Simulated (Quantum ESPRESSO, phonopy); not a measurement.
# Grüneisen parameters and expansion of MgI2 (P-3m1), part 3 of 3

Aim: how the vibrations of MgI2 shift with volume, and the expansion that follows.

Quantum ESPRESSO 7.5; DFT PBEsol, scalar-relativistic, plane waves, GBRV ultrasoft pseudopotentials.

So far. Step 23 (Lattice dynamics at this volume, V/V0 1.03): The time given is that of the 3 pw.x runs on displaced cells behind this step, not all of which are shown. Step 24 (Relaxing at fixed volume, V/V0 0.97): After the last step pw.x solved the final cell once more on a basis chosen for it, which moves the energy without moving the atoms.

The database entry behind the starting cell has ideal inner coordinates that were not refined, so it need not match the best structure at ambient conditions.

**25. Self-consistent run, V/V0 0.97**

File scf.in:

```
&CONTROL
  calculation = 'scf'
  prefix      = 'x'
  outdir      = './tmp'
  pseudo_dir  = './pseudo'
  tprnfor     = .true.
  tstress     = .true.
/
&SYSTEM
  ibrav       = 0
  nat         = 3
  ntyp        = 2
  ecutwfc     = 45.0
  ecutrho     = 270.0
  occupations = 'fixed'
  nbnd        = 14
/
&ELECTRONS
  conv_thr         = 1.0d-12
  mixing_beta      = 0.7
  electron_maxstep = 100
/
ATOMIC_SPECIES
 Mg     24.3050  Mg.upf
 I     126.9045  I.upf
CELL_PARAMETERS angstrom
     4.114173032    0.000000000    0.000000000
    -2.057086515    3.562978361    0.000000000
     0.000000000    0.000000000    6.852504076
ATOMIC_POSITIONS crystal
 Mg     0.000000000   0.000000000   0.000000000
 I      0.333333333   0.666666667   0.243619525
 I      0.666666667   0.333333333   0.756380475
K_POINTS automatic
 6 6 4 0 0 0
```

On the command line:

```bash
> OMP_NUM_THREADS=1 mpirun -n 8 pw.x -nk 8 -in scf.in > scf.out
```

The job ended after 6.1 s (8 MPI ranks of Arm Neoverse V1, shared host).

The run ends at a pressure of 0.32 GPa.

**26. Born charges and dielectric tensor**

File ph.in:

```
phonons
&INPUTPH
  prefix = 'x'
  outdir = './tmp'
  fildyn = 'x.dyn'
  tr2_ph = 1.0d-18
  epsil  = .true.
/
0.000000000 0.000000000 0.000000000
```

scf.in is that of step 25.

On the command line:

```bash
> OMP_NUM_THREADS=1 mpirun -n 8 ph.x -nk 8 -in ph.in > ph.out
```

Run time: 2.7 min. Hardware: 8 MPI ranks.

The run was cut off at its time limit.

**27. A displaced supercell**

System of this step: MgI2. The cell holds 24 atoms: 8 Mg and 16 I. Its edges and angles: a = 8.228 Å, b = 8.228 Å, c = 13.705 Å, α = 90.0°, β = 90.0°, γ = 120.0°. It derives from MgI2, repeated 2×2×2.

File disp-00001.in:

```
&CONTROL
  calculation = 'scf'
  prefix      = 'x'
  outdir      = './tmp'
  pseudo_dir  = './pseudo'
  tprnfor     = .true.
  disk_io     = 'none'
/
&SYSTEM
  ibrav       = 0
  nat         = 24
  ntyp        = 2
  ecutwfc     = 45.0
  ecutrho     = 270.0
  occupations = 'fixed'
  nbnd        = 98
/
&ELECTRONS
  conv_thr         = 1.0d-11
  mixing_beta      = 0.7
  electron_maxstep = 100
/
ATOMIC_SPECIES
 Mg     24.3050  Mg.upf
 I     126.9045  I.upf
CELL_PARAMETERS angstrom
     8.228346064    0.000000000    0.000000000
    -4.114173031    7.125956723    0.000000000
     0.000000000    0.000000000   13.705008152
ATOMIC_POSITIONS crystal
 Mg     0.001251142   0.000000000   0.001251142
 Mg     0.500000000   0.000000000   0.000000000
 Mg     0.000000000   0.500000000   0.000000000
 Mg     0.500000000   0.500000000   0.000000000
 Mg     0.000000000   0.000000000   0.500000000
 Mg     0.500000000   0.000000000   0.500000000
 Mg     0.000000000   0.500000000   0.500000000
 Mg     0.500000000   0.500000000   0.500000000
 I      0.166666667   0.333333333   0.121809762
 I      0.666666667   0.333333333   0.121809762
 I      0.166666667   0.833333333   0.121809762
 I      0.666666667   0.833333333   0.121809762
 I      0.166666667   0.333333333   0.621809762
 I      0.666666667   0.333333333   0.621809762
 I      0.166666667   0.833333333   0.621809762
 I      0.666666667   0.833333333   0.621809762
 I      0.333333333   0.166666667   0.378190238
 I      0.833333333   0.166666667   0.378190238
 I      0.333333333   0.666666667   0.378190238
 I      0.833333333   0.666666667   0.378190238
 I      0.333333333   0.166666667   0.878190238
 I      0.833333333   0.166666667   0.878190238
 I      0.333333333   0.666666667   0.878190238
 I      0.833333333   0.666666667   0.878190238
K_POINTS automatic
 3 3 1 0 0 0
```

On the command line:

```bash
> OMP_NUM_THREADS=1 mpirun -n 2 pw.x -nk 2 -in disp-00001.in > disp-00001.out
```

Wall time 7.9 min (2 MPI ranks).

Residual by cycle:

cycle, log10 residual and a bar from the least value:
```
        1       -0.3 ##############################
        2       -1.3 ##########################
        3       -2.1 ########################
        4       -2.5 ######################
        5       -3.7 ##################
        6       -4.1 #################
        7       -6.3 ##########
        8       -6.1 ##########
        9       -6.7 ########
       10       -8.1 ####
       11       -9.1
```

The run was cut off at its time limit.

After 11 cycles the residual stands at 7.4e-10.

**28. A cell at another volume, V/V0 1.05**

System of this step: MgI2. It takes space group P-3m1 (No. 164, trigonal). Conventional cell: a = 4.198 Å, b = 4.198 Å, c = 7.125 Å, α = 90.00°, β = 90.00°, γ = 120.00°. Nearest to Mg lie 6 I at 2.96 Å. Nearest to I lie 3 Mg at 2.96 Å. Farther neighbours and most contacts between anions are not listed.

The cell differs from the one that the last finished run ended in (a 4.114 → 4.198 Å, b 4.114 → 4.198 Å, c 6.853 → 7.125 Å).

File relax.in:

```
&CONTROL
  calculation   = 'vc-relax'
  prefix        = 'x'
  outdir        = './tmp'
  pseudo_dir    = './pseudo'
  tprnfor       = .true.
  tstress       = .true.
  forc_conv_thr = 2.0d-05
  etot_conv_thr = 1.0d-07
  nstep         = 40
/
&SYSTEM
  ibrav       = 0
  nat         = 3
  ntyp        = 2
  ecutwfc     = 45.0
  ecutrho     = 270.0
  occupations = 'fixed'
  nbnd        = 14
/
&ELECTRONS
  conv_thr         = 1.0d-11
  mixing_beta      = 0.7
  electron_maxstep = 100
/
&IONS
/
&CELL
  press_conv_thr = 0.1
  cell_dofree    = 'shape'
/
ATOMIC_SPECIES
 Mg     24.3050  Mg.upf
 I     126.9045  I.upf
CELL_PARAMETERS angstrom
     4.197912790    0.000000000    0.000000000
    -2.098956395    3.635499119    0.000000000
     0.000000000    0.000000000    7.124676493
ATOMIC_POSITIONS crystal
 Mg     0.000000000   0.000000000   0.000000000
 I      0.333333333   0.666666667   0.238045271
 I      0.666666667   0.333333333   0.761954729
K_POINTS automatic
 6 6 4 0 0 0
```

On the command line:

```bash
> OMP_NUM_THREADS=1 mpirun -n 8 pw.x -nk 8 -in relax.in > relax.out
```

It took 66 s on 8 MPI ranks.

The run was cut off at the time limit before the relaxation met all its tests.

**29. How the modes move with volume**

This step: DFT PBEsol, scalar-relativistic, plane waves, GBRV ultrasoft pseudopotentials (phonopy 4.10.0).

This step gave:

| Item | Value |
| --- | --- |
| share of modes with a negative Grüneisen parameter | 0.002 |

Mean Grüneisen, by row:

| T (K) | heat-capacity-weighted mean | root mean square |
| --- | --- | --- |
| 50 | 0.926 | 1.802 |
| 100 | 0.767 | 1.505 |
| 200 | 0.705 | 1.39 |
| 300 | 0.691 | 1.365 |
| 500 | 0.684 | 1.351 |
| 800 | 0.682 | 1.347 |

Table of mean mode Grueneisen parameter by wavenumber:

| wavenumber (cm⁻¹) | mean mode Grueneisen parameter |
| --- | --- |
| 5 | 10.6 |
| 14 | 5.94 |
| 24 | 3.61 |
| 34 | 1.43 |
| 43 | 0.755 |
| 53 | 0.548 |
| 63 | 0.524 |
| 72 | 0.617 |
| 82 | 0.375 |
| 92 | 0.38 |
| 101 | 0.393 |
| 111 | - |
| 121 | - |
| 130 | - |
| 140 | - |
| 150 | - |
| 159 | - |
| 169 | - |
| 178 | 0.544 |
| 188 | 0.466 |
| 198 | 0.393 |
| 207 | 0.365 |
| 217 | 0.239 |
| 227 | 0.21 |
| 236 | 0.216 |
| 246 | 0.19 |
| 256 | 0.204 |
| 265 | 0.244 |
| 275 | 0.24 |
| 285 | 0.246 |

Volume series, by row:

| V/V0 | V (Å³/atom) | pressure (GPa) | E - E0 (meV/atom) | gap (eV) | zero-point energy (meV/atom) | lowest on the path (cm⁻¹) | highest at Gamma without the LO-TO term (cm⁻¹) |
| --- | --- | --- | --- | --- | --- | --- | --- |
| 0.985 | 34 | 0.14 | 0.274 | 3.536 | 21.72 | 0 | 267.1 |
| 1 | 34.52 | 0 | 0 | 3.544 | 21.56 | 0 | 266.7 |
| 1.015 | 35.04 | -0.1 | 0.117 | 3.552 | 21.43 | 0 | 266.7 |
| 1.03 | 35.55 | -0.169 | 0.509 | 3.558 | 21.34 | 0 | 266.9 |

Optical frequency at Gamma without the LO-TO term against V/V0:

| V/V0 | mode 4 (cm⁻¹) | mode 6 (cm⁻¹) | mode 7 (cm⁻¹) | mode 9 (cm⁻¹) |
| --- | --- | --- | --- | --- |
| 0.9850 | 65.0 | 106 | 179 | 267 |
| 1.0000 | 64.3 | 105 | 177 | 267 |
| 1.0150 | 63.5 | 104 | 176 | 267 |
| 1.0300 | 63.1 | 103 | 176 | 267 |

Grüneisen at points, by row, the first 40 of 41 rows:

| point | branch | frequency (cm⁻¹) | mode Grüneisen parameter |
| --- | --- | --- | --- |
| Γ | 4 | 64.3 | 0.82 |
| Γ | 6 | 105 | 0.64 |
| Γ | 7 | 177.4 | 0.46 |
| Γ | 8 | 246.7 | 0.24 |
| Γ | 9 | 266.7 | 0.06 |
| M | 1 | 58.5 | 0.33 |
| M | 2 | 59.6 | 1.03 |
| M | 3 | 62.8 | 0.49 |
| M | 4 | 78.3 | 0.79 |
| M | 5 | 85.8 | 0.15 |
| M | 6 | 103.1 | 0.32 |
| M | 7 | 177 | 0.6 |
| M | 8 | 178.5 | 0.54 |
| M | 9 | 258.7 | 0.23 |
| K | 1 | 46.9 | 0.16 |
| K | 2 | 72.6 | 0.91 |
| K | 4 | 84.9 | 0.24 |
| K | 6 | 94.6 | 0.5 |
| K | 7 | 178.7 | 0.6 |
| K | 8 | 217.3 | 0.36 |
| A | 1 | 12.3 | 8.32 |
| A | 3 | 21.9 | 12.11 |
| A | 4 | 62.6 | 0.27 |
| A | 6 | 103.2 | 0.22 |
| A | 7 | 177.9 | 0.5 |
| A | 9 | 289 | 0.23 |
| L | 1 | 57 | 0.06 |
| L | 2 | 57.5 | -0.06 |
| L | 3 | 65 | 1.06 |
| L | 4 | 77.7 | 0.74 |
| L | 5 | 86.9 | 0.32 |
| L | 6 | 103.6 | 0.45 |
| L | 7 | 177.2 | 0.61 |
| L | 8 | 178 | 0.5 |
| L | 9 | 255.5 | 0.18 |
| H | 1 | 48.2 | 0.82 |
| H | 2 | 71.6 | 0.61 |
| H | 4 | 85.3 | 0.38 |
| H | 6 | 93.6 | 0.28 |
| H | 7 | 177.2 | 0.57 |

**30. Summary of results**

```yaml
mean_mode_grueneisen_parameter_at_300_k: 0.691
```

What this shows: Too few volumes were finished for a free-energy fit, so no expansion is given. The heat-capacity-weighted Grüneisen parameter goes from 0.926 at 50 K to 0.682 at 800 K. Weighting γ by the density of states and each mode's heat capacity at 300 K, modes below 100 cm⁻¹ give about 81 % of the sum of γC that drives the expansion, those up to 190 cm⁻¹ 12 % and the rest 7 %. Among the labelled points γ is largest for branch 3 at A (21.9 cm⁻¹, 12) and most negative for branch 2 at L (57.5 cm⁻¹, -0.06).

[Logs are printed without paths, hosts, clocks, repeated set-up lines and the standing remarks that a program may print on its own settings, such as how far it seeks lower states.]

[Hosts, paths, dates, database ids (printed as entryN), source tags and the programs' standing remarks are cut or masked in the printed files.]

[A step with changed settings may run another functional than the one named; its input shows which.]

[Pressures of single members of a volume series are the stress at the run's cutoff; with an incomplete basis they can lie off −dE/dV of the same runs, and they are not shown converged.]
